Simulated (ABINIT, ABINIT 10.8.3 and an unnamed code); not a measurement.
# Do two plane-wave codes agree on YSF (P4/nmm)?

Aim: repeat a many-body step on YSF (P4/nmm) in a second program.

Program: ABINIT 10.8.3 and the unnamed code. Level of theory: LDA and many-body steps on it, plane waves. Results are calculated unless marked as measured.

### 1. Starting point

The structure is tetragonal, space group P4/nmm (No. 129). Conventional cell: a = 3.773 Å, b = 3.773 Å, c = 6.827 Å, α = 90.00°, β = 90.00°, γ = 90.00°. Nearest to Y lie 4 F at 2.44 Å and 5 S at 2.81 to 2.86 Å. Nearest to S lie 5 Y at 2.81 to 2.86 Å. F has 4 Y at 2.44 Å nearest. Farther neighbours and most contacts between anions are not listed.

Coordinates:

```cif
data_structure
_symmetry_space_group_name_H-M 'P4/nmm:1'
_symmetry_Int_Tables_number 129
_cell_length_a 3.7730
_cell_length_b 3.7730
_cell_length_c 6.8267
_cell_angle_alpha 90.000
_cell_angle_beta 90.000
_cell_angle_gamma 90.000
_cell_volume 97.18
loop_
_atom_site_label
_atom_site_type_symbol
_atom_site_symmetry_multiplicity
_atom_site_Wyckoff_symbol
_atom_site_fract_x
_atom_site_fract_y
_atom_site_fract_z
_atom_site_occupancy
Y1 Y 2 c 0.00000 0.50000 0.22723 1
S1 S 2 c 0.00000 0.50000 0.64557 1
F1 F 2 a 0.00000 0.00000 0.00000 1
```

The cell and positions are those that the Materials Project relaxed with its own functionals (PBE, PBE+U or r2SCAN), kept fixed.

### 2. Empty states on the mesh, 4×4×2 mesh, 344 bands

This step: ABINIT 10.8.3; DFT, LDA, plane waves, norm-conserving pseudopotentials.

The sums over transitions need many empty states on a uniform mesh; this step solves for them.

Contents of run.abi:

```
acell 3*1.0 Angstrom
rprim 
  3.772985040000 0.000000000000 0.000000000000
  0.000000000000 3.772985040000 0.000000000000
  0.000000000000 0.000000000000 6.826667120000
ntypat 3
znucl 39 16 9
natom 6
typat 1 1 2 2 3 3
xred 
  0.000000000000 0.500000000000 0.227228020000
  0.500000000000 0.000000000000 0.772771980000
  0.000000000000 0.500000000000 0.645567190000
  0.500000000000 0.000000000000 0.354432810000
  0.000000000000 0.000000000000 0.000000000000
  0.500000000000 0.500000000000 0.000000000000
pp_dirpath "pseudos"
pseudos "Y.upf, S.upf, F.upf"
ecut 36
ngkpt 4 4 2
nshiftk 1
shiftk 0 0 0
kptopt 1
chksymbreak 0
iscf -2
irdden 1
istwfk *1
nband 344
nbdbuf 30
tolwfr 1e-09
nstep 60
prtvol 0
indata_prefix "in"
outdata_prefix "out"
tmpdata_prefix "tmp"
```

Command:

```console
$ OMP_NUM_THREADS=1 mpirun -n 8 abinit run.abi > log
```

Numbers of over 12 decimals in the logs are rounded to 6 here.

Log:

```text
.Version 10.8.3 of ABINIT. v10.8.2 released Aug 2026.

 Symmetries : space group P4/n m m (#129); Bravais tP (primitive tetrag.)
[... echo of the input left out ...]
== DATASET  1 ==================================================================
-   mpi_nproc: 8, omp_nthreads: 1 (-1 if OMP is not activated)
-    --> not optimal distribution: autoparal keyword recommended in input file <--

--- !DatasetInfo
iteration_state: {dtset: 1, }
dimensions: {natom: 6, nkpt: 12, mband: 344, nsppol: 1, nspinor: 1, nspden: 1, mpw: 6802, }
cutoff_energies: {ecut:  36.0, pawecutdg:  -1.0, }
[...]
4.37968    4.37968    4.39949    4.40586    4.41150    4.42015    4.43574    4.43579
   4.43595    4.43610    4.46279    4.46555    4.47232    4.47479    4.49241    4.50165
 prteigrs : prtvol=0 or 1, do not print more k-points.

== END DATASET(S) ==============================================================
================================================================================

 -outvars: echo values of variables after computation  --------
            nband         344
             nkpt          12
          spgroup         129
 [... the other variables as echoed above ...]

 Calculation completed.
```

Run time: 4.9 min. Hardware: 8 MPI ranks of Arm Neoverse V1, shared host; peak memory 1 GiB.

Numbers from this step:

```yaml
gap: 1.172 eV
k_of_the_valence_top: 0, 0, 0
k_of_the_conduction_bottom: 0, 0, 0
least_direct_gap: 1.172 eV
k_points_computed: 12
lowest_point_of_the_top_converged_band_above_the_valence_top: 106.4259 eV
```

On this mesh the gap is 1.172 eV.

The density comes from a self-consistent run that is not shown.

### 3. Screening, 4×4×2 mesh, 142 bands, screening to 141.5 eV

The RPA dielectric matrix is built and inverted for each q.

This step: RPA screening on LDA, plane waves, norm-conserving pseudopotentials.

Changes to run.abi since step 2:

```diff
@@ -24,10 +24,11 @@
 chksymbreak 0
-iscf -2
-irdden 1
 istwfk *1
-nband 344
-nbdbuf 30
-tolwfr 1e-09
-nstep 60
-prtvol 0
+occopt 1
+irdwfk 1
+optdriver 3
+nband 142
+ecuteps 5.2
+inclvkb 2
+awtr 1
+symchi 1
 indata_prefix "in"
```

Log:

```text
.Version 10.8.3 of ABINIT. v10.8.2 released Aug 2026.

 Symmetries : space group P4/n m m (#129); Bravais tP (primitive tetrag.)
[... echo of the input left out ...]
== DATASET  1 ==================================================================
-   mpi_nproc: 8, omp_nthreads: 1 (-1 if OMP is not activated)

--- !DatasetInfo
iteration_state: {dtset: 1, }
dimensions: {natom: 6, nkpt: 12, mband: 142, nsppol: 1, nspinor: 1, nspden: 1, mpw: 6802, }
cutoff_energies: {ecut:  36.0, pawecutdg:  -1.0, }
electrons: {nelect:   4.80000000E+01, charge:   0.00000000E+00, occopt:   1.00000000E+00, tsmear:   1.00000000E-02, }

 SCREENING: Calculation of the susceptibility and dielectric matrices

 Based on a program developped by R.W. Godby, V. Olevano, G. Onida, and L. Reining.
 Incorporated in ABINIT by V. Olevano, G.-M. Rignanese, and M. Torrent.
.Using double precision arithmetic ; gwpc =  8

[... cell and pseudopotentials left out ...]
--------------------------------------------------------------------------------

 ==== K-mesh for the wavefunctions ====
 Number of points in the irreducible wedge :    12
[... list of points left out ...]
 Together with 16 symmetry operations and time-reversal symmetry
 yields    32 points in the full Brillouin Zone.

 ==== Q-mesh for the screening function ====
 Number of points in the irreducible wedge :    12
[... list of points left out ...]
 Together with 16 symmetry operations and time-reversal symmetry
 yields    32 points in the full Brillouin Zone.

 setmesh: FFT mesh size selected  =    30x   30x   50
          total number of points  =        45000

 vcoul_init : cutoff-mode = AUXILIARY_FUNCTION
 q-points for optical limit:   1
     1)      0.000010    0.000020    0.000030

- screening: taking advantage of time-reversal symmetry
- Maximum band index for partially occupied states nbvw = 24
- Remaining bands to be divided among processors   nbcw = 118
- Number of bands treated by each node ~14

 Number of electrons calculated from density =   48.0000; Expected =   48.0000
 average of density, n =  0.073192
 r_s =    1.4830
 omega_plasma =   26.0969 [eV]

 calculating chi0 at frequencies [eV] :
  1    0.000000E+00    0.000000E+00
  2    0.000000E+00    2.609687E+01

--------------------------------------------------------------------------------
  q-point number  1        q = ( 0.000000, 0.000000, 0.000000) [r.l.u.]
--------------------------------------------------------------------------------
[... chi0 elements left out ...]
 For q-point:  0.000010 0.000020 0.000030
  dielectric constant =   6.0515
  dielectric constant without local fields =   7.0022

  Average fulfillment of the sum rule on Im[epsilon] for q-point    1 :     66.24  [%]
[... wings left out ...]
  q-point number  2        q = ( 0.250000, 0.000000, 0.000000) [r.l.u.]
--------------------------------------------------------------------------------
[... chi0 elements left out ...]
  Average fulfillment of the sum rule on Im[epsilon] for q-point    2 :     73.24  [%]

 [... 10 further q-points ...]
```

Wall time 1.9 min (8 MPI ranks); peak memory 3.8 GiB; 15 min of CPU time.

Numbers from this step:

```
ε∞ with local fields, on this mesh, along the program's q direction : 6.051
the same without local fields                                       : 7.002
plasma frequency                                                    : 26.10 eV
plane waves in the screening matrix                                 : 393
```

Local fields lower ε∞ by 14 %. On a Γ-centred mesh this coarse the value itself is usually too large, while a short band sum pulls it down.

### 4. ABINIT, norm-conserving, Godby-Needs plasmon pole

The self-energy is evaluated for the states that the input lists, and the levels follow from it, in one-shot runs by the linearised quasiparticle equation.

This step: G0W0 on LDA, plane waves, norm-conserving pseudopotentials.

Changes to run.abi since step 3:

```diff
@@ -27,8 +27,15 @@
 irdwfk 1
-optdriver 3
+optdriver 4
 nband 142
+gwcalctyp 0
+ecutsigx 36
+symsigma 1
+nkptgw 1
+kptgw 
+  0.0000000000 0.0000000000 0.0000000000
+bdgw 
+  23 26
 ecuteps 5.2
-inclvkb 2
-awtr 1
-symchi 1
+irdscr 1
+ppmodel 1
 indata_prefix "in"
```

Log:

```text
.Version 10.8.3 of ABINIT. v10.8.2 released Aug 2026.

 Symmetries : space group P4/n m m (#129); Bravais tP (primitive tetrag.)
[... echo of the input left out ...]
== DATASET  1 ==================================================================
-   mpi_nproc: 8, omp_nthreads: 1 (-1 if OMP is not activated)

--- !DatasetInfo
iteration_state: {dtset: 1, }
dimensions: {natom: 6, nkpt: 12, mband: 142, nsppol: 1, nspinor: 1, nspden: 1, mpw: 6802, }
cutoff_energies: {ecut:  36.0, pawecutdg:  -1.0, }
electrons: {nelect:   4.80000000E+01, charge:   0.00000000E+00, occopt:   1.00000000E+00, tsmear:   1.00000000E-02, }

 SIGMA: Calculation of the GW corrections

 Based on a program developped by R.W. Godby, V. Olevano, G. Onida, and L. Reining.
 Incorporated in ABINIT by V. Olevano, G.-M. Rignanese, and M. Torrent.
.Using double precision arithmetic ; gwpc =  8

[... cell and pseudopotentials left out ...]
--------------------------------------------------------------------------------

 ==== K-mesh for the wavefunctions ====
 Number of points in the irreducible wedge :    12
[... list of points left out ...]
 Together with 16 symmetry operations and time-reversal symmetry
 yields    32 points in the full Brillouin Zone.

 ==== Q-mesh for screening function ====
 Number of points in the irreducible wedge :    12
[... list of points left out ...]
 Together with 16 symmetry operations and time-reversal symmetry
 yields    32 points in the full Brillouin Zone.

 vcoul_init : cutoff-mode = AUXILIARY_FUNCTION
 q-points for optical limit:   1
     1)      0.000010    0.000020    0.000030
 setmesh: FFT mesh size selected  =    40x   40x   72
          total number of points  =       115200

 Number of electrons calculated from density =   48.0000; Expected =   48.0000
 average of density, n =  0.073192
 r_s =    1.4830
 omega_plasma =   26.0969 [eV]

 === KS Band Gaps ===
  >>>> For spin  1
   Minimum direct gap =   1.1724 [eV], located at k-point      :   0.0000  0.0000  0.0000
   Fundamental gap    =   1.1724 [eV], Top of valence bands at :   0.0000  0.0000  0.0000
                                       Bottom of conduction at :   0.0000  0.0000  0.0000
 SIGMA fundamental parameters:
 PLASMON POLE MODEL  1
 number of plane-waves for SigmaX                 6783
 number of plane-waves for SigmaC and W            393
 number of plane-waves for wavefunctions          6783
 number of bands                                   142
 number of independent spin polarizations            1
 number of spinorial components                      1
 number of k-points in IBZ                          12
 number of q-points in IBZ                          12
 number of symmetry operations                      16
 number of k-points in BZ                           32
 number of q-points in BZ                           32
 number of frequencies for dSigma/dE                 9
 frequency step for dSigma/dE [eV]                0.25
 number of omega for Sigma on real axis              0
 max omega for Sigma on real axis  [eV]           0.00
 zcut for avoiding poles [eV]                     0.10

 EPSILON^-1 parameters (SCR file):
 dimension of the eps^-1 matrix on file            393
 dimension of the eps^-1 matrix used               393
 number of plane-waves for wavefunctions          6783
 number of bands                                   142
 number of q-points in IBZ                          12
 number of frequencies                               2
 number of real frequencies                          1
 number of imag frequencies                          1

 matrix elements of self-energy operator (all in [eV])

 Perturbative Calculation

--- !SelfEnergy_ee
iteration_state: {dtset: 1, }
kpoint     : [   0.000,    0.000,    0.000, ]
spin       : 1
KS_gap     :    1.172
QP_gap     :    2.896
Delta_QP_KS:    1.723
data: !SigmaeeData |
     Band     E0 <VxcDFT>   SigX SigC(E0)      Z dSigC/dE  Sig(E)    E-E0       E
       23   6.840 -13.583 -16.361   1.906   0.800  -0.250 -14.281  -0.698   6.142
       24   6.840 -13.583 -16.361   1.906   0.800  -0.250 -14.281  -0.698   6.142
       25   8.012 -11.644  -6.693  -3.709   0.826  -0.211 -10.618   1.026   9.038
       26   9.761 -14.045  -8.822  -3.710   0.794  -0.259 -12.843   1.202  10.963

== END DATASET(S) ==============================================================
================================================================================

 -outvars: echo values of variables after computation  --------
           etotal      0.0000000000E+00
            nband         142
             nkpt          12
          spgroup         129
 [... the other variables as echoed above ...]

 Calculation completed.
```

The job ended after 11 s (8 MPI ranks; peak memory 2.8 GiB; 84 s of CPU time).

Numbers from this step:

```yaml
g0w0_gap_on_the_points_computed: 2.896 eV
starting_gap_on_the_mesh: 1.172 eV
k_of_the_valence_top: 0, 0, 0
k_of_the_conduction_bottom: 0, 0, 0
z_at_the_valence_top: 0.8
z_at_the_conduction_bottom: 0.826
least_direct_g0w0_gap_on_the_computed_points: 2.896 eV
```

The gap on the mesh goes from 1.17 eV to 2.90 eV, a correction of +1.72 eV.

### 5. Screening, 4×4×2 mesh, 142 bands, screening to 141.5 eV

This step: RPA screening on LDA, plane waves, norm-conserving pseudopotentials.

Changes to run.abi since step 4:

```diff
@@ -27,15 +27,14 @@
 irdwfk 1
-optdriver 4
+optdriver 3
 nband 142
-gwcalctyp 0
-ecutsigx 36
-symsigma 1
-nkptgw 1
-kptgw 
-  0.0000000000 0.0000000000 0.0000000000
-bdgw 
-  23 26
 ecuteps 5.2
-irdscr 1
-ppmodel 1
+inclvkb 2
+awtr 1
+symchi 1
+gwcalctyp 2
+nfreqre 16
+freqremax 40 eV
+nfreqim 8
+spmeth 1
+nomegasf 120
 indata_prefix "in"
```

Log:

```text
.Version 10.8.3 of ABINIT. v10.8.2 released Aug 2026.

 Symmetries : space group P4/n m m (#129); Bravais tP (primitive tetrag.)
[... echo of the input left out ...]
== DATASET  1 ==================================================================
-   mpi_nproc: 8, omp_nthreads: 1 (-1 if OMP is not activated)

--- !DatasetInfo
iteration_state: {dtset: 1, }
dimensions: {natom: 6, nkpt: 12, mband: 142, nsppol: 1, nspinor: 1, nspden: 1, mpw: 6802, }
cutoff_energies: {ecut:  36.0, pawecutdg:  -1.0, }
electrons: {nelect:   4.80000000E+01, charge:   0.00000000E+00, occopt:   1.00000000E+00, tsmear:   1.00000000E-02, }

 SCREENING: Calculation of the susceptibility and dielectric matrices

 Based on a program developped by R.W. Godby, V. Olevano, G. Onida, and L. Reining.
 Incorporated in ABINIT by V. Olevano, G.-M. Rignanese, and M. Torrent.
.Using double precision arithmetic ; gwpc =  8

[... cell and pseudopotentials left out ...]
--------------------------------------------------------------------------------

 ==== K-mesh for the wavefunctions ====
 Number of points in the irreducible wedge :    12
[... list of points left out ...]
 Together with 16 symmetry operations and time-reversal symmetry
 yields    32 points in the full Brillouin Zone.

 ==== Q-mesh for the screening function ====
 Number of points in the irreducible wedge :    12
[... list of points left out ...]
 Together with 16 symmetry operations and time-reversal symmetry
 yields    32 points in the full Brillouin Zone.

 setmesh: FFT mesh size selected  =    30x   30x   50
          total number of points  =        45000

 vcoul_init : cutoff-mode = AUXILIARY_FUNCTION
 q-points for optical limit:   1
     1)      0.000010    0.000020    0.000030

- screening: taking advantage of time-reversal symmetry
- Maximum band index for partially occupied states nbvw = 24
- Remaining bands to be divided among processors   nbcw = 118
- Number of bands treated by each node ~14

 Number of electrons calculated from density =   48.0000; Expected =   48.0000
 average of density, n =  0.073192
 r_s =    1.4830
 omega_plasma =   26.0969 [eV]

 calculating chi0 at frequencies [eV] :
  1    0.000000E+00    0.000000E+00
  2    2.666667E+00    0.000000E+00
  3    5.333333E+00    0.000000E+00
[...]
23    0.000000E+00    6.646419E+01
 24    0.000000E+00    9.358231E+01

--------------------------------------------------------------------------------
  q-point number  1        q = ( 0.000000, 0.000000, 0.000000) [r.l.u.]
--------------------------------------------------------------------------------
[... chi0 elements left out ...]
  [... further frequencies ...]

 No. of calculated frequencies >  15, stop printing
 For q-point:  0.000010 0.000020 0.000030
  dielectric constant =   6.1248
  dielectric constant without local fields =   7.0907

  Average fulfillment of the sum rule on Im[epsilon] for q-point    1 :     66.24  [%]
[... wings left out ...]
  q-point number  2        q = ( 0.250000, 0.000000, 0.000000) [r.l.u.]
--------------------------------------------------------------------------------
[... chi0 elements left out ...]
  [... further frequencies ...]

 No. of calculated frequencies >  15, stop printing
  Average fulfillment of the sum rule on Im[epsilon] for q-point    2 :     73.24  [%]

 [... 10 further q-points ...]
```

The job ended after 3.1 min (8 MPI ranks; peak memory 5.3 GiB; 25 min of CPU time).

This step gave:

```yaml
eps_infinity_with_local_fields_on_this_mesh_along_the_program_s_q_direction: 6.125
the_same_without_local_fields: 7.091
plasma_frequency: 26.10 eV
plane_waves_in_the_screening_matrix: 393
```

(Continued in part 2 of 2.)

[Paths, hosts, dates, memory and timing lines, banners, echoed tables and standing remarks are left out of the program output.]

[Logs are printed without paths, hosts, clocks, repeated set-up lines and the standing remarks that a program may print on its own settings, such as how far it seeks lower states.]

[Runs of the session that timed out or met a known fault of the program may be left out.]

[Hosts, paths, dates, database ids (printed as entryN), source tags and the programs' standing remarks are cut or masked in the printed files.]

[G0W0 gaps are taken among the corrected bands and points alone; a level outside them can change the order at an edge.]

[Where the unnamed code stands beside ABINIT at settings called matched, ABINIT's density can come from a denser mesh and the files from another edition; pairs whose starting gaps differed by over 0.03 eV were left out, so agreement reads better than it is.]
